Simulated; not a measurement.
# CaO (Lime, Fm-3m): modes against uniaxial strain along [001], part 2 of 3

Wanted: the shifts of the zone-centre modes of CaO (Lime, Fm-3m) with strain.

DFT PBE, scalar-relativistic, plane waves, PAW; PAW set soft_1.

So far: The starting structure; Relaxation.

## (3) Tight relaxation

Phonons need small forces and stress, so the relaxation is finished with tight tolerances on 8×8×8 k points.

The input, input.yaml:

```yaml
crystal:
  lattice:
    - [0.0, 2.4151388994, 2.4151388994]
    - [2.4151388994, 0.0, 2.4151388994]
    - [2.4151388994, 2.4151388994, 0.0]
  atoms:
    - { symbol: O, position: [0.5, 0.5, 0.5] }
    - { symbol: Ca, position: [0.0, 0.0, 0.0] }
kpoints:
  mp_grid: { grid: [8, 8, 8] }
hamiltonian:
  xc: pbe
  pseudopotentials: { kind: paw, paw: { folder: soft_1 } }
scf:
  occupations: { method: fixed }
output:
  forces: true
  stress: true
  eigenvalues: true
  write_density: true
  write_potential: true
  elf: true
  volumetric_format: npy
relax:
  adjacent_minimum: "off"
  f_tol: 0.001
  max_steps: 60
  cell: { stress_tol: 0.01 }
```

On the command line:

```bash
dft run input.yaml --threads 4 --pin off --max-ram 10240MiB --backend cpu --events-out ev --progress --plain --runs-dir out
```

Numbers of over 12 decimals in the logs are rounded to 6 here.

The program printed:

```text
[...]
Crystal: 2 atoms, lattice volume = 28.175 Å³
Basis set: ecut = 420 eV, 537 PW (Γ), exchange–correlation on 48×48×48 points (8 copies of the dense FFT grid, shifted against one another)
Bands: 12, of which v1, the nominal top of the filled ones, is band 8 counted from 1 (7 counted from 0)
Symmetry: 48 space group operations
[...]
k-points: 29 of 512
[...]
k-point 28: bands = [... 4 lower, -7.3591, 6.2804, 6.4805, 6.4805, 13.8102, 13.8102, 15.8194, 16.9710]
--- Relaxed structure (2 steps of the walk, 2 accepted, 1 SCFs on fresh bases) ---
[...]
cell:  # Å, volume = 28.1837 Å³
    - [0, 2.415403, 2.415403]
    - [2.415403, 0, 2.415403]
    - [2.415403, 2.415403, 0]
  atoms:
    - { symbol: O, position: [0.5, 0.5, 0.5] }
    - { symbol: Ca, position: [0, 0, 0] }
[key lines of the parts left out:]
SCF converged after 7 iterations
Free energy (F): -2387.728563 eV
Fermi energy:    7.535919 eV
P = ⅓ Tr σ = -0.0053 GPa (-0.053 kbar)
```

Elapsed: 0.95 s, on 4 threads of Arm Neoverse V1, shared host; peak memory 0.27 GiB.

Little changed from the start: no atom moved by 0.005 Å and no cell edge by 0.1 %.

This step gave:

| Item | Value |
| --- | --- |
| pressure | -0.005299 GPa |

ELF in the ac plane of the conventional cell at fractional y = 0.000, with atoms of O and Ca within 0.2 Å of it. It is the smooth field of the valence electrons, not physical close to the nuclei.

Ten even steps from '_' (0.05) to '@' (0.84), each cell a mean:
```
@@@@##..++@@####@@%%::--@@@@
@@%%--__==%%@@@@@@**....**@@
==::____::==++++++--____..--
::::..______......______..::
%%##++..__--####++..__--**%%
%%@@##::::%%@@@@@@++..++@@@@
++%%%%::==@@@@@@@@##..++@@##
##@@%%::--@@@@@@@@##..++@@##
@@@@**....**@@@@%%--__==%%@@
++++--____..--==::____::==++
....______..::::::..______..
##++..__--**%%%%##++..__--##
@@@@++..++@@@@%%@@##::::%%@@
@@@@##..++@@##++%%%%::==@@@@
```
Columns run along a (4.8 Å), rows up along c (4.8 Å), edges of the conventional cell, whose origin can differ from the input's. Atoms in or near the plane, at fractional coordinates: O at (0.50, 0.00), O at (0.00, 0.50), Ca at (0.00, 0.00), Ca at (0.50, 0.50).

Valence density in the ac plane of the conventional cell at fractional y = 0.000, with atoms of O and Ca within 0.2 Å of it. It is the smooth field of the valence electrons, not physical close to the nuclei.

Values in e/Å³, 14 rows by 14 columns, each cell a mean:
```
5.7 3.6 1.1 0.3 0.4 1.6 4.8 6.0 2.9 0.8 0.3 0.5 2.3 5.0
2.7 1.6 0.5 0.2 0.2 0.7 1.6 2.0 1.1 0.4 0.2 0.2 0.9 2.3
0.6 0.4 0.1 0.1 0.1 0.2 0.4 0.5 0.3 0.2 0.1 0.1 0.2 0.5
0.3 0.2 0.1 0.1 0.1 0.2 0.3 0.3 0.2 0.1 0.1 0.1 0.2 0.3
0.9 0.6 0.2 0.1 0.1 0.5 1.1 1.3 0.7 0.2 0.1 0.2 0.4 0.8
3.6 1.8 0.6 0.2 0.4 1.6 3.6 4.2 2.5 0.7 0.2 0.3 1.1 2.9
7.5 3.6 0.9 0.3 0.6 2.7 5.7 6.4 4.2 1.3 0.3 0.5 2.0 6.0
6.0 2.9 0.8 0.3 0.5 2.3 5.0 5.7 3.6 1.1 0.3 0.4 1.6 4.8
2.0 1.1 0.4 0.2 0.2 0.9 2.3 2.7 1.6 0.5 0.2 0.2 0.7 1.6
0.5 0.3 0.2 0.1 0.1 0.2 0.5 0.6 0.4 0.1 0.1 0.1 0.2 0.4
0.3 0.2 0.1 0.1 0.1 0.2 0.3 0.3 0.2 0.1 0.1 0.1 0.2 0.3
1.3 0.7 0.2 0.1 0.2 0.4 0.8 0.9 0.6 0.2 0.1 0.1 0.5 1.1
4.2 2.5 0.7 0.2 0.3 1.1 2.9 3.6 1.8 0.6 0.2 0.4 1.6 3.6
6.4 4.2 1.3 0.3 0.5 2.0 6.0 7.5 3.6 0.9 0.3 0.6 2.7 5.7
```
Columns run along a (4.8 Å), rows up along c (4.8 Å), edges of the conventional cell, whose origin can differ from the input's. Atoms in or near the plane, at fractional coordinates: O at (0.50, 0.00), O at (0.00, 0.50), Ca at (0.00, 0.00), Ca at (0.50, 0.50).

Electrostatic potential energy in the ac plane of the conventional cell at fractional y = 0.000, with atoms of O and Ca within 0.2 Å of it. With pseudopotentials it is smooth inside the atoms' cores, unlike the true potential.

Values in eV, 14 rows by 14 columns, each cell a mean:
```
-55 -40 -10   6  10  -6 -28 -32 -19   7   9  -1 -25 -52
-30 -17  -1   8  11   8  -6 -11   2  11  10   4  -8 -25
 -2   2   6   9  11  11  10  10  11  11  10   8   4  -1
  8   9  10  10   9   8   6   5   7   9  10  10  10   9
  4  10  11  10   6  -1 -10 -13  -5   4   9  11  11   7
-23  -9  10   9   2 -17 -40 -45 -29  -5   7  11   2 -19
-38 -23   4   8  -2 -30 -55 -56 -45 -13   5  10 -11 -32
-32 -19   7   9  -1 -25 -52 -55 -40 -10   6  10  -6 -28
-11   2  11  10   4  -8 -25 -30 -17  -1   8  11   8  -6
 10  11  11  10   8   4  -1  -2   2   6   9  11  11  10
  5   7   9  10  10  10   9   8   9  10  10   9   8   6
-13  -5   4   9  11  11   7   4  10  11  10   6  -1 -10
-45 -29  -5   7  11   2 -19 -23  -9  10   9   2 -17 -40
-56 -45 -13   5  10 -11 -32 -38 -23   4   8  -2 -30 -55
```
Columns run along a (4.8 Å; values clipped at the 3rd and 97th percentile), rows up along c (4.8 Å), edges of the conventional cell, whose origin can differ from the input's. Atoms in or near the plane, at fractional coordinates: O at (0.50, 0.00), O at (0.00, 0.50), Ca at (0.00, 0.00), Ca at (0.50, 0.50).

The forces vanish by symmetry and the pressure is -0.005 GPa, within the tolerances set. The cell now holds 14.09 Å³/atom.

## (4) Zone-centre response at rest

The modes at rest are the reference of the series, and the response to a field gives the dielectric tensor and the Born charges.

input.yaml, the sections that differ from step 3:

```yaml
crystal:
  lattice:
    - [0.0, 2.4154025233, 2.4154025233]
    - [2.4154025233, 0.0, 2.4154025233]
    - [2.4154025233, 2.4154025233, 0.0]
  atoms:
    - { symbol: O, position: [0.5, 0.5, 0.5] }
    - { symbol: Ca, position: [0.0, 0.0, 0.0] }
output:
  eigenvalues: true
phonons:
  method: dfpt
  dielectric: true
  rigid_motions: translations
# kpoints, hamiltonian, scf: as in step 3
# relax: removed
```

The program printed:

```text
[...]
Crystal: 2 atoms, lattice volume = 28.184 Å³
Basis set: ecut = 420 eV, 537 PW (Γ), exchange–correlation on 48×48×48 points (8 copies of the dense FFT grid, shifted against one another)
Bands: 12, of which v1, the nominal top of the filled ones, is band 8 counted from 1 (7 counted from 0)
Symmetry: 48 space group operations
k-points: 59 of 512 (irreducible under 8 space group operations, time reversal used)
[...]
SCF iter   1: F=—  HF=-2388.341670 eV  |F-HF|=—  |Δ(HF+E_count)|=         —  Δρ=1.03e-1  dr2=2.74e0  ethr=3.10e-3  ⟨swp⟩=4.3  Hψ=4154  notcnv=0  defer=4
[...]
SCF iter   8: F=-2387.728563 eV  HF=-2387.728563 eV  |F-HF|=3.87e-11  |Δ(HF+E_count)|=   5.14e-9  Δρ=5.72e-7  dr2=7.63e-11  ethr=1.00e-12  ⟨swp⟩=6.7  Hψ=5143  notcnv=0
SCF 1 converged in 8 iterations: F = -2387.728563 eV  dr2 = 7.63e-11
[...]
DFPT response loops at Γ: preconditioner auto → none (the input reference at scf.mixing.eps_inf says where Resta's filter doesn't serve); β = 0.50; Broyden in place of MSR1
── the response to a field inside a basis, on 8×8×8 k-points: an SCF that follows is theirs, and a resumed run solves both again ──
Bands: 9, of which v1, the nominal top of the filled ones, is band 8 counted from 1 (7 counted from 0)
k-points: 60 of 512 (irreducible under 12 space group operations)
[...]
Eigensolver: Dense (60 Hₖ)
SCF iter   1: F=—  HF=-2387.728537 eV  |F-HF|=—  |Δ(HF+E_count)|=         —  Δρ=3.19e-4  dr2=4.60e-6  ethr=1.00e-1
[...]
SCF iter   4: F=-2387.728542 eV  HF=-2387.728542 eV  |F-HF|=7.58e-9  |Δ(HF+E_count)|=   9.87e-8  Δρ=8.65e-6  dr2=6.20e-9  ethr=8.14e-9
SCF 1 converged in 4 iterations: F = -2387.728542 eV  dr2 = 6.20e-9
[...]
SCF converged after 8 iterations
Free energy (F): -2387.728563 eV
[...]
Internal energy: -2387.728563 eV  (E = F + TS)
E sigma→0 (E₀):  -2387.728563 eV
Fermi energy:    7.535910 eV
[...]
--- Band table (eV; the first three rows and the last of 59) ---
  k-point 0: bands = [... 4 lower, -7.9512, 7.5359, 7.5359, 7.5359, 12.1433, 13.7349, 13.7349, 13.7349]
  k-point 1: bands = [... 4 lower, -7.7471, 7.0088, 7.3328, 7.3328, 12.8230, 13.6929, 13.9925, 13.9925]
  k-point 2: bands = [... 4 lower, -7.3260, 6.0262, 6.8965, 6.8965, 13.7504, 14.2749, 14.6679, 14.6679]
  k-point 58: bands = [... 4 lower, -7.3591, 6.2804, 6.4804, 6.4804, 13.8102, 13.8102, 15.8194, 16.9710]
--- Phonons (Γ-DFPT): 2 representative perturbations + reference, on 59 of 512 k-points (Σ response iterations 7) ---
  k mesh reduced under 8 symmetry operations, with k and −k counted as one. Each operation leaves every solved perturbation unchanged. A smaller set is not considered because the run solves the response to a homogeneous field
  ASR residual: 4.781e-4 → 0.000e0 eV/Å²; symmetrization residual: 1.171e-7 eV/Å²
  ASR residual per site (eV/Å²): 4.78e-4 4.25e-5
  Γ frequencies (cm⁻¹): 0.00 0.00 0.00 255.10 255.10 255.10
  ε∞ (high-frequency dielectric tensor):
        3.787026     0.000000     0.000000
        0.000000     3.787026     0.000000
        0.000000     0.000000     3.787026
  ε⁰ (static dielectric tensor: ions relaxed, cell fixed):
       16.764046     0.000000     0.000000
        0.000000    16.764046    -0.000000
        0.000000    -0.000000    16.764046
  ε⁰ − ε∞ (ionic part):
       12.977020     0.000000     0.000000
        0.000000    12.977020    -0.000000
        0.000000    -0.000000    12.977020
  softest optical mode at Γ: 255.10 cm⁻¹; the repairs (sum rule, projections) moved no ω² at Γ by more than (2.85 cm⁻¹)²
  Born effective charges Z* (e; rows j = field, columns β = displacement):
    site 0:
        -2.35175    0.00000   -0.00000
        -0.00000   -2.35175    0.00000
        -0.00000    0.00000   -2.35175
    site 1:
         2.35175   -0.00000    0.00000
         0.00000    2.35175   -0.00000
         0.00000   -0.00000    2.35175
  Z* charge neutrality: 8.574e-4 e pre-enforcement
  solved inside a basis spanned on kpoints, on 8×8×8 k-points, its susceptibility summed on 12×12×12: ε∞ is read to err by 8.9e-3, Z* by 1.1e-2 e (field_mesh: kpoints solves on kpoints); Z* is corrected for what the basis lacks
  optical modes at Γ without the LO–TO term, one row a degenerate level:
      ω (cm⁻¹)  modes    IR ((D/Å)²/amu)
        255.10      3            33.4775
  optical modes at Γ + LO–TO along q̂ = [1.0000, 0.0000, 0.0000]:
      ω (cm⁻¹)  modes    IR ((D/Å)²/amu)
        255.10      2            22.3183
        536.72      1            11.1592
  optical modes at Γ + LO–TO along q̂ = [0.0000, 1.0000, 0.0000]:
      ω (cm⁻¹)  modes    IR ((D/Å)²/amu)
        255.10      2            22.3183
        536.72      1            11.1592
  optical modes at Γ + LO–TO along q̂ = [0.0000, 0.0000, 1.0000]:
      ω (cm⁻¹)  modes    IR ((D/Å)²/amu)
        255.10      2            22.3183
        536.72      1            11.1592
```

Wall time 7.4 s (4 threads); peak memory 0.38 GiB; 25 s of CPU time.

In the SCF lines HF is the Harris–Foulkes energy and dr2 the Hartree energy of the density residual, in eV; the loop may stop once dr2 is under the threshold and the program's other checks hold. Hψ counts applications of the Hamiltonian.

This step gave:

- sum-rule residual before enforcement: 4.78e-4 eV/Å²
- miss of the charge sum rule: 8.57e-4 e
- estimated error of the dielectric tensor: 0.008904
- estimated error of the Born charges: 0.01104 e
- point group: m-3m
- highest optical mode at the zone centre (no LO-TO term): 255.1 cm⁻¹
- lowest optical zone-centre mode: 255.1 cm⁻¹
- mean high-frequency dielectric constant: 3.787
- largest Born charge (third of the trace): -2.352 e
- mean static dielectric constant: 16.76
- top of the zone-centre spectrum with the field: 536.7 cm⁻¹

Without the LO-TO term. Patterns of degenerate modes are one choice out of their space. Modes at Γ, with each element's share of the kinetic energy:

| mode | frequency (cm⁻¹) | symmetry | O % | Ca % |
| --- | --- | --- | --- | --- |
| 1 | 0.0 | acoustic | 29 | 71 |
| 2 | 0.0 | acoustic | 29 | 71 |
| 3 | 0.0 | acoustic | 29 | 71 |
| 4 | 255.1 | T1u | 71 | 29 |
| 5 | 255.1 | T1u | 71 | 29 |
| 6 | 255.1 | T1u | 71 | 29 |

Displacements in mode 5 (255.1 cm⁻¹), the largest set to 1:
```
O1   0.00  0.14  1.00
Ca2  0.00 -0.05 -0.40
```

Optical modes at the zone centre, without and with the macroscopic field of the longitudinal modes; each column is sorted by frequency, so a row need not hold one and the same mode. Modes with and without the field, by row:

| rank among optical modes | no field (cm⁻¹) | q along (1, 0, 0) (cm⁻¹) |
| --- | --- | --- |
| 1 | 255.1 | 255.1 |
| 2 | 255.1 | 255.1 |
| 3 | 255.1 | 536.7 |

Born charge (rows field, columns displacement) (e), principal values of the symmetric part by kind of site:

| atom | atoms with these values | low | middle | high | mean |
| --- | --- | --- | --- | --- | --- |
| O1 | 1 | -2.35 | -2.35 | -2.35 | -2.35 |
| Ca2 | 1 | 2.35 | 2.35 | 2.35 | 2.35 |

In full for O1:

```
-2.35  0.00  0.00
 0.00 -2.35  0.00
 0.00  0.00 -2.35
```

High-frequency dielectric tensor:

```
3.79 0.00 0.00
0.00 3.79 0.00
0.00 0.00 3.79
```

Static dielectric tensor (ions relaxed, fixed cell):

```
16.76  0.00  0.00
 0.00 16.76  0.00
 0.00  0.00 16.76
```

Transverse modes. Infrared lines, with heights relative to the strongest:

| position (cm⁻¹) | label | relative intensity |
| --- | --- | --- |
| 255 | T1u | 100 |

Before it was imposed, the acoustic sum rule was missed by 4.8e-4 eV/Å² and the charge sum rule by 8.6e-4 e. Small misses are needed for a sound result but don't prove that mesh and cutoff are converged. The lowest optical mode is real, 255 cm⁻¹.

## (5) Relaxation of a member: uniaxial strain of +4 % along [001]

The cell takes a uniaxial strain of +4 % along [001]. The strained length and the angles are held, while the rest of the cell and the atoms relax.

input.yaml, the sections that differ from step 4:

```yaml
crystal:
  lattice:
    - [0.0, 2.4003515296, 2.5120186241]
    - [2.4003515296, 0.0, 2.5120186241]
    - [2.4003515296, 2.4003515296, 0.0]
  atoms:
    - { symbol: O, position: [0.5, 0.5, 0.5] }
    - { symbol: Ca, position: [0.0, 0.0, 0.0] }
  conventional_axes: [[-1, 1, 1], [1, -1, 1], [1, 1, -1]]
output:
  forces: true
  stress: true
  eigenvalues: true
relax:
  adjacent_minimum: "off"
  f_tol: 0.001
  max_steps: 60
  cell: { stress_tol: 0.01, fix: [c, angles] }
# kpoints, hamiltonian, scf: as in step 4
# phonons: removed
```

The program printed:

```text
[...]
Crystal: 2 atoms, lattice volume = 28.947 Å³
Basis set: ecut = 420 eV, 553 PW (Γ), exchange–correlation on 48×48×48 points (8 copies of the dense FFT grid, shifted against one another)
Bands: 12, of which v1, the nominal top of the filled ones, is band 8 counted from 1 (7 counted from 0)
Symmetry: 16 space group operations
[...]
k-points: 59 of 512
[...]
k-point 58: bands = [... 4 lower, -7.9327, 5.8233, 6.9851, 6.9851, 11.0493, 15.0496, 15.9924, 16.5485]
--- Relaxed structure (3 steps of the walk, 3 accepted, 2 SCFs on fresh bases) ---
[...]
cell:  # Å, volume = 28.8374 Å³
    - [0.0, 2.395807, 2.5120186241]
    - [2.395807, 0, 2.5120186241]
    - [2.395807, 2.395807, 0]
  atoms:
    - { symbol: O, position: [0.500000, 0.500000, 0.5] }
    - { symbol: Ca, position: [0, 0, 0] }
[key lines of the parts left out:]
SCF converged after 6 iterations
Free energy (F): -2387.707851 eV
Fermi energy:    7.319829 eV
P = ⅓ Tr σ = -1.8255 GPa (-18.255 kbar)
```

Wall time 2.2 s (4 threads); peak memory 0.29 GiB; 7.5 s of CPU time.

Relaxation path:

| step | energy less that of the first step (eV) | largest force component (eV/Å) | pressure (GPa) | volume (Å³) |
| --- | --- | --- | --- | --- |
| 1 | 0.0000 | 0.0000 | -2.23 | 28.95 |
| 2 | -0.0003 | 0.0000 | -1.82 | 28.84 |
| 3* | -0.0002 | 0.0000 | -1.83 | 28.84 |
| 4 | -0.0002 | 0.0000 | -1.83 | 28.84 |
| 5* | -0.0002 | 0.0000 | -1.83 | 28.84 |

Relaxation steps marked * repeat the geometry before them on a plane-wave basis chosen anew for their cell, so energy and pressure can jump there.

The run keeps the 16 symmetry operations that it works with, so distortions that break them were not tested.

| conventional cell, symmetrised | before | after | change |
| --- | --- | --- | --- |
| a (Å) | 3.395 | 3.388 | -0.2 % |
| b (Å) | 3.395 | 3.388 | -0.2 % |
| c (Å) | 5.024 | 5.024 | -0.0 % |
| volume (Å³/atom) | 14.47 | 14.42 | -0.4 % |

The relaxed structure:

```
O Ca
1.0
     0.00000    2.39581    2.51202
     2.39581    0.00000    2.51202
     2.39581    2.39581    0.00000
O Ca
1 1
Direct
  0.50000 0.50000 0.50000
  0.00000 0.00000 0.00000
```

This step gave:

- pressure: -1.826 GPa
- gap on the k-mesh: 3.597 eV
- volume per atom: 14.42 Å³

The forces vanish by symmetry.

The cell shrank by 0.4 % in volume.

[end of part 2 of 3]

[Logs are printed without paths, hosts, clocks, repeated set-up lines and the standing remarks that a program may print on its own settings, such as how far it seeks lower states.]

[Hosts, paths, dates, database ids (printed as entryN), source tags and the programs' standing remarks are cut or masked in the printed files.]
